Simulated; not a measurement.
**CdTe (F-43m): given cell or relaxed cell?**

Wanted: the change of the gap of CdTe (F-43m) on relaxing cell and ions.

Method: PBE, HSE06 and G0W0, plane waves, PAW.

**Experimental background.**

- Gap 1.32 ± 0.02 eV: direct optical gap from Tauc analysis, 2.5 h deposition; UV-vis diffuse reflectance; film (electrodeposited 2.5 h on FTO, nearly stoichiometric) (“Electrodeposition of CdTe Thin Films for Solar Energy Water Splitting”, 2020, pmc:7177234).

- Gap 1.592 eV: near-band-edge L1 bound-exciton energy extrapolated to 0 K (Varshni), slightly below the true gap; temperature-dependent photoluminescence; 0 K; bulk crystal (vertical Bridgman single crystal) (“Photoluminescence characteristics of Cd1-xMnxTe single crystals grown by the vertical Bridgman method”, 2012, pmc:3275455).

- Gap 1.48 ± 0.02 eV: direct optical gap from Tauc analysis, 1.5 h deposition; UV-vis diffuse reflectance; film (electrodeposited 1.5 h on FTO, Te-rich) (“Electrodeposition of CdTe Thin Films for Solar Energy Water Splitting”, 2020, pmc:7177234).

This is a report of a sequence of runs, with most program output left out.

## Step 1: The starting structure

Symmetry: F-43m, No. 216, cubic system. Conventional cell: a = 6.480 Å, b = 6.480 Å, c = 6.480 Å, α = 90.00°, β = 90.00°, γ = 90.00°. Nearest to Cd lie 4 Te at 2.81 Å. Nearest to Te lie 4 Cd at 2.81 Å. Farther neighbours and most contacts between anions are not listed.

The cell and positions come from the Crystallography Open Database and are kept as given unless a step says otherwise. Spin-orbit coupling is left out unless a step names it. The default PAW set here is soft_2. Its files were made with PBE.

## Step 2: PBE bands at the given cell

The cheap functional maps the bands first; the places of the edges decide which points the dearer methods must see.

This step: DFT, PBE, plane waves, PAW.

input.yaml

```yaml
crystal:
  lattice:
    - [0.0, 3.24, 3.24]
    - [3.24, 0.0, 3.24]
    - [3.24, 3.24, 0.0]
  atoms:
    - { symbol: Cd, position: [0.0, 0.0, 0.0] }
    - { symbol: Te, position: [0.25, 0.25, 0.25] }
kpoints:
  mp_grid: { grid: [6, 6, 6] }
  band_path:
    path:
      - [[0.0, 0.0, 0.0], [-0.5, -0.5, 0.0], [-0.375, -0.375, 0.25]]
      - [[-0.375, 0.0, 0.375], [0.0, 0.0, 0.0], [0.0, 0.0, 0.5], [-0.5, -0.25, 0.25], [-0.5, -0.5, 0.0]]
    npoints: 10
hamiltonian:
  xc: pbe
scf:
  occupations: { method: fermi_dirac, width: 0.02 }
  n_extra_bands: 4
output:
  eigenvalues: true
  write_density: true
  write_potential: true
  elf: true
  volumetric_format: npy
```

On the command line:

```sh
> dft run input.yaml --threads 3 --pin off --max-ram 92160MiB --backend cuda --events-out ev --progress --plain --runs-dir out --devices 1 --max-vram 13GiB
```

It took 14 s on 1 × NVIDIA H100 80GB HBM3 (shared by 6 runs) with 3 threads of AMD EPYC 7R13 (Zen 3), shared host; peak memory 0.95 GiB.

This step gave:

```yaml
filled_bands: 18
gap: 0.7723 eV
valence_top_at: Γ
conduction_bottom_at: Γ
least_direct_gap: 0.7723 eV
```

The gap is direct, at Γ.

## Step 3: The relaxed cell

Cell and ions were relaxed with PBE; that run is not shown. It left this cell:

It takes space group F-43m (No. 216, cubic). The conventional cell has a = 6.619 Å, b = 6.619 Å, c = 6.619 Å, α = 90.00°, β = 90.00°, γ = 90.00°. Nearest to Cd lie 4 Te at 2.87 Å. Nearest to Te lie 4 Cd at 2.87 Å. Farther neighbours and most contacts between anions are not listed.

## Step 4: PBE at the relaxed cell

The cell differs from the one that the last finished run ended in (a 4.582 → 4.680 Å, b 4.582 → 4.680 Å, c 4.582 → 4.680 Å).

input.yaml, the sections that differ from step 2:

```yaml
crystal:
  lattice:
    - [0.0, 3.3095873924, 3.3095873924]
    - [3.3095873924, 0.0, 3.3095873924]
    - [3.3095873924, 3.3095873924, 0.0]
  atoms:
    - { symbol: Cd, position: [0.0, 0.0, 0.0] }
    - { symbol: Te, position: [0.25, 0.25, 0.25] }
output:
  eigenvalues: true
# kpoints, hamiltonian, scf: as in step 2
```

Run time: 15 s. Hardware: 1 × NVIDIA H100 80GB HBM3 (shared by 6 runs) with 3 threads; peak memory 0.95 GiB; 3.5 s of CPU time.

This step gave:

| Quantity | Value |
| --- | --- |
| gap | 0.5822 eV |
| valence top at | Γ |
| conduction bottom at | Γ |
| least direct gap | 0.5822 eV |

The gap is direct, at Γ.

## Step 5: HSE06 at the relaxed cell

The screened hybrid is the usual rung above semilocal functionals: a quarter of exact exchange, cut off beyond a few ångström.

This step: DFT, HSE06, plane waves, PAW.

input.yaml, the sections that differ from step 4:

```yaml
kpoints:
  mp_grid: { grid: [4, 4, 4] }
  band_path:
    path:
      - [0.0, 0.0, 0.0]
      - [-0.5, -0.5, 0.0]
      - [-0.375, -0.375, 0.25]
      - [-0.375, 0.0, 0.375]
      - [0.0, 0.0, 0.5]
      - [-0.5, -0.25, 0.25]
    npoints: 1
hamiltonian:
  xc: hse06
scf:
  occupations: { method: fixed }
  n_extra_bands: 4
# crystal, output: as in step 4
```

Run time: 22 s. Hardware: 1 × NVIDIA H100 80GB HBM3 (shared by 6 runs) with 3 threads; peak memory 1 GiB; 14 s of CPU time.

Numbers from this step:

* gap: 1.434 eV
* valence top at: Γ
* conduction bottom at: Γ
* least direct gap: 1.434 eV

The gap stands +0.85 eV against PBE.

## Step 6: G0W0 at the relaxed cell

G0W0 replaces the xc potential by the self-energy, built once from these orbitals. Only a window of levels is corrected, while the sums run over the empty bands that the input names.

This step: G0W0 on PBE, plane waves, PAW.

input.yaml

```yaml
crystal:
  lattice:
    - [0.0, 3.3095873924, 3.3095873924]
    - [3.3095873924, 0.0, 3.3095873924]
    - [3.3095873924, 3.3095873924, 0.0]
  atoms:
    - { symbol: Cd, position: [0.0, 0.0, 0.0] }
    - { symbol: Te, position: [0.25, 0.25, 0.25] }
kpoints:
  mp_grid: { grid: [4, 4, 4] }
hamiltonian:
  xc: pbe
scf:
  occupations: { method: fixed }
gw:
  n_empty_bands: 216
  ecut_chi: 120
  qp_bands: [v2, c2]
  qp_kpoints: band_edges
  screening: { model: contour_deformation }
```

It took 17 s on 1 × NVIDIA H100 80GB HBM3 (shared by 6 runs) with 3 threads; peak memory 1.2 GiB; 6.9 s of CPU time.

Numbers from this step:

```yaml
bands_summed: 234
rpa_eps_infinity_on_this_mesh_eigenvalues: 43.88, 43.88, 43.88
plane_waves_in_the_screening_matrix: 181
g0w0_gap_on_the_mesh: 1.112 eV
k_of_the_valence_top: 0, 0, 0
k_of_the_conduction_bottom: 0, 0, 0
starting_gap_on_the_mesh: 0.5699 eV
least_direct_g0w0_gap_on_the_computed_points: 1.112 eV
```

The gap on the mesh goes from 0.57 eV to 1.11 eV, a correction of +0.54 eV. Between the two edge states, bare exchange in place of the xc potential would open the gap by 5.83 eV, and correlation takes back 5.29 eV.

## Step 7: G0W0 at the given cell

input.yaml, the sections that differ from step 6:

```yaml
crystal:
  lattice:
    - [0.0, 3.24, 3.24]
    - [3.24, 0.0, 3.24]
    - [3.24, 3.24, 0.0]
  atoms:
    - { symbol: Cd, position: [0.0, 0.0, 0.0] }
    - { symbol: Te, position: [0.25, 0.25, 0.25] }
gw:
  n_empty_bands: 203
  ecut_chi: 120
  qp_bands: [v2, c2]
  qp_kpoints: band_edges
  screening: { model: contour_deformation }
# kpoints, hamiltonian, scf: as in step 6
```

Wall time 19 s (1 × NVIDIA H100 80GB HBM3 (shared by 6 runs) with 3 threads); peak memory 1.2 GiB; 6 s of CPU time.

This step gave:

```yaml
bands_summed: 221
rpa_eps_infinity_on_this_mesh_eigenvalues: 26.12, 26.12, 26.12
plane_waves_in_the_screening_matrix: 181
g0w0_gap_on_the_mesh: 1.371 eV
k_of_the_valence_top: 0, 0, 0
k_of_the_conduction_bottom: 0, 0, 0
starting_gap_on_the_mesh: 0.7616 eV
least_direct_g0w0_gap_on_the_computed_points: 1.371 eV
```

The gap on the mesh goes from 0.76 eV to 1.37 eV, a correction of +0.61 eV. Between the two edge states, bare exchange in place of the xc potential would open the gap by 6.00 eV, and correlation takes back 5.39 eV.

## Step 8: Together

G0W0 rows are gaps on the mesh, lowered by the amount that the mesh misses the start's edges, a rough step that assumes the same correction there.

```tsv
level	given cell (eV)	relaxed cell (eV)	change (eV)
PBE	0.77	0.58	−0.19
HSE06	-	1.43	-
G0W0@PBE	1.37	1.11	−0.26
```

## Step 9: Summary of results

```
volume change          : +6.6 %
PBE, given cell        : 0.77 eV
PBE, relaxed cell      : 0.58 eV
HSE06, relaxed cell    : 1.43 eV
G0W0@PBE, relaxed cell : 1.11 eV
G0W0@PBE, given cell   : 1.37 eV
known limits           : not at the basis limit; mesh may overstate the screening; no spin-orbit coupling; coarse k mesh
```

In words: Relaxation changes the volume by +6.6 % and the gap by −0.19 eV (PBE) and −0.26 eV (G0W0@PBE). Bands and cutoff are finite, so the gap is not at the basis limit. The miss can reach some tenths of an eV and take either sign; the mesh is an error of its own. The 4×4×4 mesh is coarse for this cell (its supercell is 18 Å along the shortest edge). The RPA ε∞ on it, from the PBE start, is 26.12; such meshes misread the long-range screening, most where the gap is narrow. The RPA ε∞ on this mesh reaches over 25; with a narrow direct gap a coarse mesh can overstate it, and the correction is then too small. The many-body steps are scalar-relativistic: spin-orbit coupling is not in them.

[Paths, hosts, dates, memory and timing lines, banners, echoed tables and standing remarks are left out of the program output.]

[Logs are printed without paths, hosts, clocks, repeated set-up lines and the standing remarks that a program may print on its own settings, such as how far it seeks lower states.]

[Runs of the session that timed out or met a known fault of the program may be left out.]

[Cells called generated may have been cut or substituted from an entry of the Crystallography Open Database or the Materials Project.]

[Hosts, paths, dates, database ids (printed as entryN), source tags and the programs' standing remarks are cut or masked in the printed files.]
